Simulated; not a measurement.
# Na_Ca (+1) in a 54-atom cell of CaO (Fm-3m), part 2 of 2

One charge state (+1) of a substitutional impurity in CaO (Fm-3m), run in a cell of 54 host atoms with 1 Ca taken out and 1 Na put in.

Plane-wave PAW DFT, r2SCAN; relaxation and single points of a defect supercell at fixed charge in a uniform background.

So far: The structure; Geometry, r2SCAN.

### 3. Single point

Level of this step: plane-wave PAW DFT, r2SCAN; single point of a charged defect supercell on the structure relaxed with r2SCAN; PAW set soft_1.

Defect states can disperse in a cell of this size, so the energy is taken again at a 2×2×2 shifted mesh, on the relaxed structure. This run also reports how far each state near the gap is spread.

The sampling is now a 2×2×2 shifted mesh.

qp1.point/input.yaml reads:

```yaml
crystal:
  checkpoint: "../qp1.relax_smeared.run"
  host: checkpoint
total_charge: 1
basis:
  ecutwfc: 500
  xc_grid: 2
hamiltonian:
  xc: r2scan
  pseudopotentials: { kind: paw, paw: { folder: soft_1 } }
kpoints:
  mp_grid: { grid: [2, 2, 2], shift: [0.5, 0.5, 0.5] }
scf:
  occupations: { method: fermi_dirac, width: 0.01 }
  max_iter: 80
output:
  forces: true
  eigenvalues: true
  charged_corrections:
    epsilon: 3.85
    static_epsilon: 16.67
    defect_position: [0.666667, 0.666667, 0.333333]
  eigenstates: { localisation: true }
  populations: true
  band_densities: [{ bands: [v1, v1] }, { bands: [c1, c1] }]
  write_density: true
  write_potential: true
  volumetric_format: npy
checkpoint:
  read: "../qp1.relax_smeared.run"
  write: "../qp1.point.run"
  compress: false
  write_wavefunctions: false
  write_every: 100000
```

On the command line:

```bash
$ dft run input.yaml --threads 8 --pin off --max-ram 15073MiB --backend cpu --events-out ev --progress --plain --runs-dir out
```

Numbers of over 12 decimals in the logs are rounded to 6 here.

The program printed:

```text
[...]
crystal.checkpoint: the structure is that of <dir>, a `relax` run, at its step 4: its result, under r2scan at a charge of 1 e; 54 atoms read, 0 with a starting moment; crystal.structure_sha256 for this input is
[...]
Crystal: 54 atoms, lattice volume = 744.345 Å³
Basis set: ecut = 500 eV, 18883 PW (Γ), exchange–correlation on 150×150×150 points (8 copies of the dense FFT grid, shifted against one another)
Bands: 269, of which v1, the nominal top of the filled ones, is band 215 counted from 1 (214 counted from 0)
Symmetry: 1 space group operations
[...]
k-points: 4 of 8 (time reversal used)
[...]
Stability of the state it starts from, as read at its close in the unpolarized treatment: not read negative (Ritz values of 1 − χ₀K, real part plus size of imaginary part, from 1.1 to 1.2, by its mixing steps under no symmetry)
[...]
SCF iter  10: F=-64309.654847 eV  HF=-64309.654847 eV  |F-HF|=4.56e-8  |Δ(HF+E_count)|=   1.29e-7  Δρ=2.61e-6  dr2=9.33e-8  dr2_τ=3.16e-9  ethr=2.33e-11  ⟨swp⟩=21.5  Hψ=8813  notcnv=0
SCF 1 converged in 10 iterations: F = -64309.654847 eV  dr2 = 9.33e-8
[...]
SCF converged after 10 iterations
Free energy (F): -64309.654847 eV
[...]
Internal energy: -64309.640006 eV  (E = F + TS)
E sigma→0 (E₀):  -64309.647427 eV
Entropy (-TS):   -0.014841 eV (-0.275 meV/atom)
Fermi energy:    6.975970 eV
[...]
--- Forces (eV/Å), atoms counted from 1 ---
  atom   1  Ca     0.00651009     0.00872365     0.00402113
  atom   2  O     -0.00464430    -0.00202877     0.00298147
  [... 18 atoms left out ...]
  atom  21  Ca     0.00267088    -0.00204341     0.00113409
  [... 6 atoms left out ...]
  atom  28  O      0.00593593     0.01125859     0.00621890
  [... 3 atoms left out ...]
  atom  32  O      0.01185331     0.00718614     0.00946230
  [... 1 atom left out ...]
  atom  34  O     -0.00697206    -0.01158268    -0.00788257
  atom  35  Ca     0.00470981     0.00212815    -0.00317064
  [... 3 atoms left out ...]
  atom  39  Ca     0.00548670     0.00371752     0.00613232
  [... 4 atoms left out ...]
  atom  44  O      0.00461502     0.01362007     0.00777177
  [... 1 atom left out ...]
  atom  46  O     -0.01359223    -0.00592625    -0.01078426
  [... 3 atoms left out ...]
  atom  50  O     -0.00950273    -0.00885245    -0.00669184
  atom  51  Na     0.00006081     0.00006419    -0.00043191
  [... 3 atoms left out ...]
  max |Σ_I F_I| component: 6.73e-2 eV/Å
--- Charged-cell corrections in eV (Makov–Payne, q = +1.000 e, ε = 3.850 of the electrons, 16.670 with the ions) ---
[...]
E_corr1          = +0.595995  (monopole, q²α_M/2εL)
  F Makov-Payne    = n/a  (the rows are of the electrons' constant alone; dft place-levels tells what screens the charge)
[...]
--- Band table (eV) ---
[...]
[... further k-points left out ...]
--- Löwdin populations: 54 sites ---
  site symbol       q [e]
     0     Ca      8.3297
     1      O      7.3225
  [... 18 atoms left out ...]
    20     Ca      8.3265
  [... 6 atoms left out ...]
    27      O      7.3012
  [... 3 atoms left out ...]
    31      O      7.3010
  [... 1 atom left out ...]
    33      O      7.3010
    34     Ca      8.3264
  [... 3 atoms left out ...]
    38     Ca      8.3264
  [... 4 atoms left out ...]
    43      O      7.3012
  [... 1 atom left out ...]
    45      O      7.3011
  [... 3 atoms left out ...]
    49      O      7.3011
    50     Na      8.3192
  [... 3 atoms left out ...]
  spilling = 0.017343 (of n_electrons = 430.000000)
--- Band densities, each state counted as filled ---
  window                                       electrons  max residual (eV)  cut levels
  bands: [v1, v1]                               2.000000             1.0e-5           1
  bands: [c1, c1]                               2.000000             1.0e-5           1
```

It took 1.7 min on 8 threads of Arm Neoverse N1, shared host; peak memory 4.8 GiB; 13 min of CPU time.

Under r2SCAN at a 2×2×2 shifted mesh the largest force component on this structure is 0.01 eV/Å.

From eigenstates.tsv, first k-point; energies on the run's zero. The participation number counts the atoms that a state is spread over, of 54; bands count from 0.

```
spin  band  energy (eV)  occupation  participation  largest share on  share
both   208        6.769        2.00           23.1               O32   0.08
both   209        6.770        2.00           23.0               O28   0.08
both   210        6.783        2.00           21.7               O32   0.06
both   211        6.803        2.00           17.7               O32   0.11
both   212        6.803        2.00           17.6               O50   0.13
both   213        6.931        1.98           29.9               O46   0.04
both   214        7.069        0.00           28.6               O34   0.05
both   215        7.069        0.00           28.6               O50   0.05
both   216       12.027        0.00           43.8               Ca5   0.03
both   217       12.046        0.00           44.2               Ca5   0.03
both   218       12.046        0.00           44.3               Ca5   0.03
```

Valence electrons by atom (Löwdin), nearest atoms first, with the excess over far atoms of the same element, which can also hold differences between inequivalent host sites (the log counts sites from 0):

```
atom  distance from the centre (Å)  electrons  excess
Na51                          0.01      8.319       -
 O34                          2.47      7.301  -0.021
 O32                          2.48      7.301  -0.021
 O28                          2.48      7.301  -0.021
 O50                          2.48      7.301  -0.021
 O46                          2.49      7.301  -0.021
 O44                          2.49      7.301  -0.021
Ca21                          3.35      8.326  -0.004
```

Electrostatic potential energy in the ac plane at fractional y = 0.667, through the centre, with atoms of Ca and Na within 0.45 Å of it. With pseudopotentials it is smooth inside the atoms' cores, unlike the true potential.

Ten even steps from '0' (-59 eV) to '9' (12 eV), each cell a mean:
```
01589998510268999741037999962
55689999864478999986457999997
88899999998889999999888999999
99999999999999999999999999999
99999999999999999999999999999
89999998778999998778999999877
36899986324799998523689999742
02699997200379998500158999730
01489998510168999730037999962
54689999864468999975457999997
88899999998889999999888999999
99999999999999999999999999999
99999999999999999999999999999
89999998778999999989999999877
37999986324799999633799999732
02799997200379999600179999730
01589998510168999950059999862
54689999864468999997679999997
88899999998889999999999999999
99999999999999999999999999999
99999999999999999999999999999
89999987778999998767899999866
36899986324799998422589999631
02799996200389998510058999730
```
Columns run along a (10.2 Å; values clipped at the 3rd and 97th percentile), rows up along c (10.2 Å). Atoms in or near the plane, at fractional coordinates: Ca at (0.00, 0.00), Ca at (0.00, 0.33), Ca at (0.00, 0.67), Ca at (0.33, 0.00), Ca at (0.34, 0.33), Ca at (0.34, 0.66), Ca at (0.67, 0.00), Na at (0.67, 0.33), Ca at (0.67, 0.66).

Valence density in the ac plane at fractional y = 0.667, through the centre, with atoms of Ca and Na within 0.45 Å of it. It is the smooth field of the valence electrons, not physical close to the nuclei.

Ten steps, logarithmic in the rise over the least value, from '0' (0 e/Å³) to '9' (20 e/Å³), each cell a mean:
```
76520001467641000257753000146
55420000145531000024543100013
12110000001210000001121000000
00000000000000000000000000000
00000000000000000000000000000
20000012331000001332100000233
54100014665300002566410001356
76410013677520001577641000357
76520001467641000357753000146
55420000145541000024553100013
12210000001220000001221000000
00000000000000000000000000000
00000000000000000000000000000
20000012332000000111000000233
53100014665300000477300001356
76300013677630000489830000367
76520001467641000158951000146
55420000135531000013531000013
12210000001210000000000000000
00000000000000000000000000000
00000000000000000100000000010
21000012331000001343100000233
64100014665300002566520001356
76310013677520001577752000367
```
Columns run along a (10.2 Å), rows up along c (10.2 Å). Atoms in or near the plane, at fractional coordinates: Ca at (0.00, 0.00), Ca at (0.00, 0.33), Ca at (0.00, 0.67), Ca at (0.33, 0.00), Ca at (0.34, 0.33), Ca at (0.34, 0.66), Ca at (0.67, 0.00), Na at (0.67, 0.33), Ca at (0.67, 0.66).

From the caveats of place-levels on the r2SCAN run of this state at a 2×2×2 shifted mesh, each cut to its opening words:

- charge +1: how wide its charge is, is not read beside other atoms or cores, and a band state would take no correction
- charge +1: a band-filling correction moves a carrier to the host's band edge, which changes its energy by -0.161 eV
- charge +1: its alignment with the host at atomic sites is doubtful: the cell is too small to show whether the defect's potential has decayed: take a larger one

### 4. Outcome

```
charge                                                                 : +1
total moment                                                           : none, the run has no spin polarisation
energy gained in the first finished relaxation of this state as set up : 0.82 eV, from the randomly displaced start
largest displacement from the ideal sites                              : 0.08 Å
neighbours of Na51                                                     : O 2.48, O 2.48, O 2.48, O 2.48, O 2.48, O 2.48 Å
move of Na51 off its site                                              : 0.00 Å
states at the filling edge                                             : filled in part
```

What this shows: At charge +1 the cell relaxes by 0.82 eV from its start (a figure that depends in part on that start) in its first finished relaxation; after the last one (r2SCAN) atoms stand up to 0.08 Å from the ideal sites. place-levels (r2SCAN) holds charge +1 at 0 μB (lowest) and 2 μB (0.00 eV over the lowest), and puts (+1/0) at 0.00 eV (with band filling) above the valence top, with a gap of 4.20 eV. The energy fell by 0.815 eV from the randomly displaced start; against the sites as typed, O34 ends farthest off, by 0.08 Å, once the mean shift is taken out. Against a neutral run at the same places, place-levels reads the difference in charge as wide (4.01 Å where it is widest against the cell, wide from 1.44 Å); the carrier so read can be that of either run. Under r2SCAN at a 2×2×2 shifted mesh, some levels at the filling edge are filled in part, under a smearing of 0.01 eV. Under r2SCAN at a 2×2×2 shifted mesh, the place-levels run that reads this state adds a band-filling term of -0.16 eV, which it does where it finds carriers beyond a band edge of the host. Fixed occupations did not converge here, and a width of 0.01 eV did. Limits: r2SCAN makes the gap too small and tends to spread out bound carriers.

[Logs are printed without paths, hosts, clocks, repeated set-up lines and the standing remarks that a program may print on its own settings, such as how far it seeks lower states.]

[Hosts, paths, dates, database ids (printed as entryN), source tags and the programs' standing remarks are cut or masked in the printed files.]

[A defect's name tells the site on which it was built; relaxed atoms can leave that site.]

[For some hosts the program warned that the k-mesh of the response run may be too coarse for force constants and the static dielectric constant; such warnings are not shown here.]
